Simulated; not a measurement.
# Cs2HfF6 (P-3m1): V_F, q = −1

Wanted: the geometry of V_F at charge −1 in Cs2HfF6 (P-3m1), and the states that it brings. We take a cell of 54 host atoms with 1 F taken out.

Calculated with an electronic-structure code; plane-wave PAW DFT, LDA; relaxation and single points of a defect supercell at fixed charge in a uniform background.

## Step 1: Starting point

The cell holds 53 atoms: 12 Cs, 6 Hf and 35 F. Its edges and angles: a = 10.717 Å, b = 10.717 Å, c = 9.580 Å, α = 90.0°, β = 90.0°, γ = 120.0°. It derives from Cs2HfF6 (space group P-3m1). Nearest the centre at fractional (0.667, 0.488, 0.386): Hf35 at 1.99 Å, F50 at 2.75 Å, F52 at 2.75 Å, F17 at 2.87 Å, F13 at 2.87 Å, Cs6 at 2.97 Å, F23 at 3.09 Å, F25 at 3.09 Å. The cell carries charge −1.

Structure file:

```xyz
53
Lattice="9.2808 5.3583 0.0000 -9.2808 5.3583 0.0000 0.0000 0.0000 9.5797" Properties=species:S:1:pos:R:3 pbc="T T T"
Cs   -6.1872    3.5722    3.3600
Cs    0.0000    3.5722    3.3600
Cs    6.1872    3.5722    3.3600
Cs   -3.0936    1.7861    1.4299
Cs    3.0936    1.7861    1.4299
Cs    0.0000    7.1444    1.4299
Hf    0.0000    0.0000    0.0000
Hf   -3.0936    5.3583    0.0000
Hf    3.0936    5.3583    0.0000
F    -1.4375    0.8299    3.6967
F    -4.5311    6.1882    3.6967
F    -3.0936    3.6984    3.6967
F     3.0936    3.6984    3.6967
F     0.0000    9.0567    3.6967
F     1.4375    0.8299    3.6967
F    -1.6561    6.1882    3.6967
F     4.5311    6.1882    3.6967
F    -7.8434    4.5284    1.0932
F    -1.6561    4.5284    1.0932
F     4.5311    4.5284    1.0932
F     0.0000    1.6599    1.0932
F    -3.0936    7.0181    1.0932
F     3.0936    7.0181    1.0932
F    -4.5311    4.5284    1.0932
F     1.6561    4.5284    1.0932
F     7.8434    4.5284    1.0932
Cs   -6.1872    3.5722    8.1498
Cs    0.0000    3.5722    8.1498
Cs    6.1872    3.5722    8.1498
Cs   -3.0936    1.7861    6.2197
Cs    3.0936    1.7861    6.2197
Cs    0.0000    7.1444    6.2197
Hf    0.0000    0.0000    4.7899
Hf   -3.0936    5.3583    4.7899
Hf    3.0936    5.3583    4.7899
F    -1.4375    0.8299    8.4865
F    -4.5311    6.1882    8.4865
F     1.6561    6.1882    8.4865
F    -3.0936    3.6984    8.4865
F     3.0936    3.6984    8.4865
F     0.0000    9.0567    8.4865
F     1.4375    0.8299    8.4865
F    -1.6561    6.1882    8.4865
F     4.5311    6.1882    8.4865
F    -7.8434    4.5284    5.8830
F    -1.6561    4.5284    5.8830
F     4.5311    4.5284    5.8830
F     0.0000    1.6599    5.8830
F    -3.0936    7.0181    5.8830
F     3.0936    7.0181    5.8830
F    -4.5311    4.5284    5.8830
F     1.6561    4.5284    5.8830
F     7.8434    4.5284    5.8830
```

The host's dielectric constants go in as inputs: (2.52, 2.52, 2.43) for the electrons alone, (7.66, 7.66, 7.56) with the ions, computed on the host (DFPT, LDA).

The cell's shortest repeat is 9.6 Å.

## Step 2: Relaxing the atoms, LDA

Random displacements of about 0.05 Å break the site symmetry at the start, so that the relaxation can reach a distorted minimum if there is one. Forces are taken at the zone centre alone. The cell holds 1 electron more than the neutral one, with a uniform background that keeps it neutral on the whole.

qm1.relax/input.yaml reads:

```yaml
crystal:
  lattice:
    - [9.2808302, 5.35828981, 0.0]
    - [-9.2808302, 5.35828981, 0.0]
    - [0.0, 0.0, 4.78986295]
  atoms:
    - { symbol: Cs, position: [0.0, 0.66666667, 0.70147652] }
    - { symbol: Cs, position: [0.33333333, 0.33333333, 0.70147652] }
    - { symbol: Cs, position: [0.66666667, 0.0, 0.70147652] }
    - { symbol: Cs, position: [0.0, 0.33333333, 0.29852348] }
    - { symbol: Cs, position: [0.33333333, 0.0, 0.29852348] }
    - { symbol: Cs, position: [0.66666667, 0.66666667, 0.29852348] }
    - { symbol: Hf, position: [0.0, 0.0, 0.0] }
    - { symbol: Hf, position: [0.33333333, 0.66666667, 0.0] }
    - { symbol: Hf, position: [0.66666667, 0.33333333, 0.0] }
    - { symbol: F, position: [0.0, 0.15488662, 0.77177225] }
    - { symbol: F, position: [0.33333333, 0.82155329, 0.77177225] }
    - { symbol: F, position: [0.66666667, 0.48821995, 0.77177225] }
    - { symbol: F, position: [0.17844671, 0.51178005, 0.77177225] }
    - { symbol: F, position: [0.51178005, 0.17844671, 0.77177225] }
    - { symbol: F, position: [0.84511338, 0.84511338, 0.77177225] }
    - { symbol: F, position: [0.15488662, 0.0, 0.77177225] }
    - { symbol: F, position: [0.48821995, 0.66666667, 0.77177225] }
    - { symbol: F, position: [0.82155329, 0.33333333, 0.77177225] }
    - { symbol: F, position: [0.0, 0.84511338, 0.22822775] }
    - { symbol: F, position: [0.33333333, 0.51178005, 0.22822775] }
    - { symbol: F, position: [0.66666667, 0.17844671, 0.22822775] }
    - { symbol: F, position: [0.15488662, 0.15488662, 0.22822775] }
    - { symbol: F, position: [0.48821995, 0.82155329, 0.22822775] }
    - { symbol: F, position: [0.82155329, 0.48821995, 0.22822775] }
    - { symbol: F, position: [0.17844671, 0.66666667, 0.22822775] }
    - { symbol: F, position: [0.51178005, 0.33333333, 0.22822775] }
    - { symbol: F, position: [0.84511338, 0.0, 0.22822775] }
  supercell: [1, 1, 2]
  defects: [{ vacancy: 11 }]
total_charge: -1
basis:
  ecutwfc: 420
  xc_grid: 2
hamiltonian:
  xc: lda
kpoints:
  mp_grid: { grid: [1, 1, 1] }
scf:
  occupations: { method: fixed }
  max_iter: 60
output:
  forces: true
  charged_corrections: { epsilon: [2.52, 2.52, 2.43], static_epsilon: [7.66, 7.66, 7.56] }
relax:
  f_tol: 0.03
  max_steps: 80
  random_displacement: { amplitude: 0.05, seed: 5737 }
checkpoint:
  write: "../qm1.relax.run"
  compress: false
  write_wavefunctions: true
  write_every: 100000
```

The run is started by

```console
> dft run input.yaml --threads 4 --pin off --max-ram 6594MiB --backend cpu --events-out ev --progress --plain --runs-dir out
```

Numbers of over 12 decimals in the logs are rounded to 6 here.

Output:

```text
[... repeated set-up lines and file paths are left out, and long positions are rounded to six places ...]
Engine: dft, aarch64-unknown-linux-gnu
Pseudopotentials: kind: paw
Pseudopotential: Cs, paw, valence charge 9, recommended cutoff 420 eV (normal), Cs.paw
Pseudopotential: Hf, paw, valence charge 26, recommended cutoff 420 eV (normal), Hf.paw
Pseudopotential: F, paw, valence charge 7, recommended cutoff 420 eV (normal), F.paw
Functional definition: SPW92
  exchange = slater_x
  correlation = pw_c
Crystal: 53 atoms, lattice volume = 952.788 Å³
Basis set: ecut = 420 eV, 18495 PW (Γ), exchange–correlation on 144×144×144 points (8 copies of the dense FFT grid, shifted against one another)
Bands: 308, of which v1, the nominal top of the filled ones, is band 255 counted from 1 (254 counted from 0)
Symmetry: 1 space group operations
k-points: 1
Non-local potential: Cs, projectors of the file, l = 0: 3, l = 1: 2, l = 2: 2, l = 3: 2
Non-local potential: Hf, projectors of the file, l = 0: 3, l = 1: 2, l = 2: 2, l = 3: 3
Non-local potential: F, projectors of the file, l = 0: 2, l = 1: 2, l = 2: 1
PAW form: soft (Blöchl's): semilocal exchange-correlation on the pseudo side does not see the compensation charge
PAW frozen core: Cs, regenerated for the run's functional, and the local potential with it (the file was generated under x = pbe(κ = 0.804, μ = 0.219515), c = pbe(β = 0.066725))
PAW frozen core: Hf, regenerated for the run's functional, and the local potential with it (the file was generated under x = pbe(κ = 0.804, μ = 0.219515), c = pbe(β = 0.066725))
PAW frozen core: F, regenerated for the run's functional, and the local potential with it (the file was generated under x = pbe(κ = 0.804, μ = 0.219515), c = pbe(β = 0.066725))
PAW one-centre angular grid: Cs, 194 points (default); XC on 64 Gauss nodes
PAW one-centre angular grid: Hf, 590 points (default); XC on 64 Gauss nodes
PAW one-centre angular grid: F, 110 points (default); XC on 64 Gauss nodes
Initial density: superposition of atomic densities (neutral atoms scaled as one to the charged cell's electrons: chi_scale 0, normalization atom), corrected by the library's trained network
Initial wavefunctions: pseudopotential atomic-orbital guess
Functional: x = slater, c = lda
SCF iter   1: F=—  HF=-186776.401635 eV  |F-HF|=—  |Δ(HF+E_count)|=         —  Δρ=2.49e-2  dr2=8.63e0  ethr=1.77e-3  ⟨swp⟩=5.0  Hψ=912  notcnv=0  defer=51
preconditioner: auto → Resta (q_TF=auto, 2.458 Å⁻¹)  ε∞=3.9  [insulator: Δε(μ)=1.231 eV  Ē_g=15.260 eV  n_scr=252 (ndim 8)  ℏωp=25.9 eV  f_vac=0.072  ε∞_Penn≈3.9]
SCF iter   2: F=—  HF=-186774.282341 eV  |F-HF|=—  |Δ(HF+E_count)|=    2.12e0  Δρ=8.28e-3  dr2=1.58e0  ethr=1.69e-3  ⟨swp⟩=3.0  Hψ=454  notcnv=0  defer=48
SCF iter   3: F=—  HF=-186773.905722 eV  |F-HF|=—  |Δ(HF+E_count)|=   3.77e-1  Δρ=3.55e-3  dr2=2.73e-1  ethr=3.10e-4  ⟨swp⟩=3.0  Hψ=497  notcnv=0  defer=51
SCF iter   4: F=—  HF=-186773.837965 eV  |F-HF|=—  |Δ(HF+E_count)|=   6.78e-2  Δρ=1.63e-3  dr2=4.69e-2  ethr=5.36e-5  ⟨swp⟩=4.0  Hψ=501  notcnv=0  defer=51
SCF iter   5: F=—  HF=-186773.840070 eV  |F-HF|=—  |Δ(HF+E_count)|=   2.11e-3  Δρ=1.09e-3  dr2=3.15e-2  ethr=9.19e-6  ⟨swp⟩=3.0  Hψ=610  notcnv=0  defer=51
SCF iter   6: F=—  HF=-186773.830451 eV  |F-HF|=—  |Δ(HF+E_count)|=   9.62e-3  Δρ=3.67e-4  dr2=6.56e-3  ethr=6.18e-6  ⟨swp⟩=2.0  Hψ=520  notcnv=0  defer=51
SCF iter   7: F=—  HF=-186773.831425 eV  |F-HF|=—  |Δ(HF+E_count)|=   9.74e-4  Δρ=2.55e-4  dr2=2.58e-3  ethr=1.29e-6  ⟨swp⟩=2.0  Hψ=560  notcnv=0  defer=51
SCF iter   8: F=—  HF=-186773.831025 eV  |F-HF|=—  |Δ(HF+E_count)|=   4.00e-4  Δρ=9.71e-5  dr2=3.61e-4  ethr=5.06e-7  ⟨swp⟩=2.0  Hψ=518  notcnv=0  defer=51
SCF iter   9: F=—  HF=-186773.830976 eV  |F-HF|=—  |Δ(HF+E_count)|=   4.88e-5  Δρ=4.98e-5  dr2=2.13e-5  ethr=4.41e-9  ⟨swp⟩=3.0  Hψ=1322  notcnv=0
SCF iter  10: F=-186773.830961 eV  HF=-186773.830963 eV  |F-HF|=1.79e-6  |Δ(HF+E_count)|=   1.35e-5  Δρ=1.05e-5  dr2=1.63e-6  ethr=4.18e-9  ⟨swp⟩=5.0  Hψ=1055  notcnv=0
SCF 1 converged in 10 iterations: F = -186773.830961 eV  dr2 = 1.63e-6
  greatest PAW one-centre occupation: 0.999 electrons in one spin orbital (limit 2), on the Hf atom at site 8 (counted from 0), in its partial waves of l = 3
relax step   1: F+E_penalty+E_count = -186773.83096110 eV  Δ(F+E_penalty+E_count) = +0.000e0 eV  max|allowed force component| = 1.807e0 eV/Å  Δτ_max = 0.0000 Å  (10 SCF iters, dr2 threshold 2.25e-5 eV, accepted)
[... the SCF cycles and remarks between the steps are left out from here to the last step ...]
relax step   2: F+E_penalty+E_count = -186774.28265279 eV  Δ(F+E_penalty+E_count) = -4.517e-1 eV  max|allowed force component| = 6.843e-1 eV/Å  Δτ_max = 0.1967 Å  (7 SCF iters, dr2 threshold 1.00e-4 eV, accepted)
relax step   3: F+E_penalty+E_count = -186774.45495966 eV  Δ(F+E_penalty+E_count) = -1.723e-1 eV  max|allowed force component| = 3.861e-1 eV/Å  Δτ_max = 0.2000 Å  (7 SCF iters, dr2 threshold 2.93e-5 eV, accepted)
relax step   4: F+E_penalty+E_count = -186774.50233548 eV  Δ(F+E_penalty+E_count) = -4.738e-2 eV  max|allowed force component| = 3.079e-1 eV/Å  Δτ_max = 0.0566 Å  (6 SCF iters, dr2 threshold 2.14e-5 eV, accepted)
relax step   5: F+E_penalty+E_count = -186774.53698236 eV  Δ(F+E_penalty+E_count) = -3.465e-2 eV  max|allowed force component| = 1.212e-1 eV/Å  Δτ_max = 0.0953 Å  (6 SCF iters, dr2 threshold 3.02e-5 eV, accepted)
relax step   6: F+E_penalty+E_count = -186774.55942329 eV  Δ(F+E_penalty+E_count) = -2.244e-2 eV  max|allowed force component| = 9.328e-2 eV/Å  Δτ_max = 0.0966 Å  (8 SCF iters, dr2 threshold 2.28e-6 eV, accepted)
relax step   7: F+E_penalty+E_count = -186774.58152644 eV  Δ(F+E_penalty+E_count) = -2.210e-2 eV  max|allowed force component| = 2.920e-1 eV/Å  Δτ_max = 0.1776 Å  (9 SCF iters, dr2 threshold 1.35e-6 eV, accepted)
relax step   8: F+E_penalty+E_count = -186774.59685772 eV  Δ(F+E_penalty+E_count) = -1.533e-2 eV  max|allowed force component| = 2.343e-1 eV/Å  Δτ_max = 0.0496 Å  (5 SCF iters, dr2 threshold 5.05e-5 eV, accepted)
relax step   9: F+E_penalty+E_count = -186774.60534521 eV  Δ(F+E_penalty+E_count) = -8.487e-3 eV  max|allowed force component| = 1.062e-1 eV/Å  Δτ_max = 0.0342 Å  (5 SCF iters, dr2 threshold 3.53e-5 eV, accepted)
relax step  10: F+E_penalty+E_count = -186774.60876567 eV  Δ(F+E_penalty+E_count) = -3.420e-3 eV  max|allowed force component| = 5.042e-2 eV/Å  Δτ_max = 0.0553 Å  (7 SCF iters, dr2 threshold 2.32e-6 eV, accepted)
relax step  11: F+E_penalty+E_count = -186774.61007518 eV  Δ(F+E_penalty+E_count) = -1.310e-3 eV  max|allowed force component| = 3.356e-2 eV/Å  Δτ_max = 0.0155 Å  (7 SCF iters, accepted)
relax step  12: F+E_penalty+E_count = -186774.60900423 eV  Δ(F+E_penalty+E_count) = +1.071e-3 eV  max|allowed force component| = 3.552e-2 eV/Å  Δτ_max = 0.0359 Å  (8 SCF iters, rejected (line search))
SCF iter   1: F=—  HF=-186774.614465 eV  |F-HF|=—  |Δ(HF+E_count)|=         —  Δρ=1.40e-3  dr2=1.40e-2  ethr=3.51e-5  ⟨swp⟩=5.0  Hψ=678  notcnv=0  defer=51
SCF iter   2: F=—  HF=-186774.610168 eV  |F-HF|=—  |Δ(HF+E_count)|=   4.30e-3  Δρ=5.99e-4  dr2=2.33e-3  ethr=2.74e-6  ⟨swp⟩=2.0  Hψ=579  notcnv=0  defer=51
SCF iter   3: F=—  HF=-186774.609345 eV  |F-HF|=—  |Δ(HF+E_count)|=   8.22e-4  Δρ=1.34e-4  dr2=9.96e-5  ethr=4.57e-7  ⟨swp⟩=2.0  Hψ=504  notcnv=0  defer=51
SCF iter   4: F=—  HF=-186774.610881 eV  |F-HF|=—  |Δ(HF+E_count)|=   1.54e-3  Δρ=6.32e-5  dr2=2.66e-5  ethr=1.95e-8  ⟨swp⟩=2.0  Hψ=516  notcnv=0  defer=43
SCF iter   5: F=—  HF=-186774.610872 eV  |F-HF|=—  |Δ(HF+E_count)|=   9.33e-6  Δρ=1.79e-5  dr2=3.20e-6  ethr=5.21e-9  ⟨swp⟩=2.0  Hψ=516  notcnv=0  defer=43
SCF iter   6: F=—  HF=-186774.610871 eV  |F-HF|=—  |Δ(HF+E_count)|=   3.95e-7  Δρ=9.48e-6  dr2=7.93e-7  ethr=6.28e-10  ⟨swp⟩=2.0  Hψ=501  notcnv=0  defer=43
SCF iter   7: F=-186774.610871 eV  HF=-186774.610871 eV  |F-HF|=4.69e-9  |Δ(HF+E_count)|=   2.55e-7  Δρ=2.74e-6  dr2=6.28e-8  ethr=1.96e-11  ⟨swp⟩=3.0  Hψ=1239  notcnv=0
SCF 13 converged in 7 iterations: F = -186774.610871 eV  dr2 = 6.28e-8
relax step  13: F+E_penalty+E_count = -186774.61087105 eV  Δ(F+E_penalty+E_count) = -7.959e-4 eV  max|allowed force component| = 1.833e-2 eV/Å  Δτ_max = 0.0138 Å  (7 SCF iters, accepted)
NSCF: frozen V_eff on 1 k-points
the band table was solved once a step of the walk had ended and its energy, with any forces and stress, was formed, with the checks that follow a solve (1199 applications of the Hamiltonian). They found nothing against the state; [...]
SCF converged after 7 iterations
Free energy (F): -186774.610871 eV
Harris-Foulkes:  -186774.610871 eV  (|F-HF|=4.69e-9)
Internal energy: -186774.610871 eV  (E = F + TS)
E sigma→0 (E₀):  -186774.610871 eV
Fermi energy:    9.160694 eV
--- Per-component energies (eV) ---
  E_band       = -2987.981567
  E_kinetic    = 11442.579809
  E_local      = -78674.731633  (includes V_loc(G=0)·N_el)
  E_nonlocal   = -4341.478789
  E_hartree    = 34694.626690
  E_xc         = -6605.307624
  E_vxc        = -6673.907589  (∫ρ·V_xc dr)
  E_paw        = -105512.466713  (= ΣΔE_a)
  E_vpaw       = 5870.228461  (= ΣTr[D̂ρ^β])
  E_aug_tail   = 0.070794  (compensation charges beyond the density's cutoff)
  E_ewald      = -37799.857347
  E_core_change = 21.953941  (= ΣΔE_core)
  E_smearing   = -0.000000  (= −TS)
  E_closure    = 0.000000  (closes the sum)
  E_deformation_potential = -14.991155  (in the stress; not in F)
  Σ components = -186774.610871   (vs F -186774.610871, Δ=0.00e0)
--- Forces (eV/Å), atoms counted from 1 ---
  atom   1  Cs     0.00145823    -0.00090533    -0.00017702
  atom   2  Cs    -0.00114857     0.00399180    -0.00274008
  [... 3 atoms left out ...]
  atom   6  Cs     0.00509776    -0.00563853    -0.00121384
  [... 6 atoms left out ...]
  atom  13  F      0.00468573     0.00543002     0.00019697
  [... 3 atoms left out ...]
  atom  17  F     -0.00282945    -0.00748040     0.00025720
  [... 5 atoms left out ...]
  atom  23  F     -0.00460517     0.00428713    -0.00236998
  [... 1 atom left out ...]
  atom  25  F     -0.00897928     0.00013571    -0.00222693
  [... 9 atoms left out ...]
  atom  35  Hf     0.01832496    -0.01020385     0.00121942
  [... 14 atoms left out ...]
  atom  50  F     -0.00203634     0.00683579    -0.00027118
  [... 1 atom left out ...]
  atom  52  F     -0.00501167    -0.00173182    -0.00167976
  [... 1 atom left out ...]
  max |Σ_I F_I| component: 4.45e-5 eV/Å
--- Charged-cell corrections in eV (Makov–Payne, q = -1.000 e, ε = [7.660, 7.660, 7.560]) ---
  F (periodic)     = -186774.610871  (uncorrected; the corrections below are reported, never added to it)
  E_corr1          = +0.274367  (monopole, q²α_M/2ε̄L, of the cell on which ε is isotropic)
  F Makov-Payne    = -186774.336505  (F + E_corr1; no measured alignment; for a localised charge, not one spread in a band: unchecked)
  no potential alignment in this run, which stands beside a crystal: run the host's input off dft write-host-input, and read the two finished runs by dft place-levels (neither reads a slab, a wire or a sheet, whose cell leaves a vacuum)
--- Band table (eV) ---
  k-point 0: bands = ["-55.3865", "-55.3840", "-55.3698", "-55.3674", [... 300 left out ...] "13.8230", "13.8339", "13.8855", "13.9567"]
--- Relaxed structure (13 steps of the walk, 12 accepted, 0 SCFs on fresh bases) ---
  F+E_penalty+E_count = -186774.61087105 eV   max|allowed force component| = 1.833e-2 eV/Å
  atoms:
    - { symbol: Cs, position: [0.007066, 0.670463, 0.344501] }
    - { symbol: Cs, position: [0.326222, 0.329922, 0.344635] }
    [... 3 atoms left out ...]
    - { symbol: Cs, position: [0.666725, 0.674871, 0.150226] }
    [... 6 atoms left out ...]
    - { symbol: F, position: [0.489351, 0.152646, 0.395328] }
    [... 3 atoms left out ...]
    - { symbol: F, position: [0.843981, 0.329876, 0.395335] }
    [... 5 atoms left out ...]
    - { symbol: F, position: [0.856753, 0.512908, 0.104521] }
    [... 1 atom left out ...]
    - { symbol: F, position: [0.476683, 0.322796, 0.104602] }
    [... 9 atoms left out ...]
    - { symbol: Hf, position: [0.666687, 0.327092, 0.465374] }
    [... 14 atoms left out ...]
    - { symbol: F, position: [0.808034, 0.502250, 0.569979] }
    [... 1 atom left out ...]
    - { symbol: F, position: [0.525372, 0.360949, 0.570029] }
    [... 1 atom left out ...]
```

It took 77 s on 4 threads of Arm Neoverse V2, shared host; peak memory 1.2 GiB.

The steps of the relaxation:

```csv
step,energy less that of the first step (eV),largest force component (eV/Å)
1,0.0000,1.8073
2,-0.4517,0.6843
3,-0.6240,0.3861
4,-0.6714,0.3079
5,-0.7060,0.1212
6,-0.7285,0.0933
7,-0.7506,0.2920
8,-0.7659,0.2343
9,-0.7744,0.1062
10,-0.7778,0.0504
11,-0.7791,0.0336
12,-0.7780,0.0355
13,-0.7799,0.0183
```

Relaxation step 12 was tried and not accepted.

The atoms that moved most (Å, from the sites as typed, ahead of the random displacement, the mean shift of all atoms taken out):

```csv
atom,dx,dy,dz,length
Hf9,-0.084,0.049,0.488,0.498
F50,-0.257,0.004,-0.424,0.496
F52,-0.132,0.222,-0.423,0.496
F23,0.096,0.322,-0.093,0.348
F25,-0.230,-0.244,-0.092,0.347
Hf35,0.056,-0.032,-0.333,0.339
F38,-0.033,0.019,0.318,0.320
F47,0.114,-0.066,-0.288,0.317
```

The largest force component ends at 0.0183 eV/Å, within the tolerance of 0.03 eV/Å. The energy fell by 0.78 eV, counted from the randomly displaced start.

The atoms nearest to the centre after the run:

```csv
atom,distance (Å)
Hf35,1.887
F52,2.280
F50,2.280
Cs6,3.016
F13,3.117
F17,3.118
Cs1,3.187
Cs2,3.187
Cs32,3.208
```

[end of part 1 of 2]

[Logs are printed without paths, hosts, clocks, repeated set-up lines and the standing remarks that a program may print on its own settings, such as how far it seeks lower states.]

[Hosts, paths, dates, database ids (printed as entryN), source tags and the programs' standing remarks are cut or masked in the printed files.]

[A defect's name tells the site on which it was built; relaxed atoms can leave that site.]

[For some hosts the program warned that the k-mesh of the response run may be too coarse for force constants and the static dielectric constant; such warnings are not shown here.]
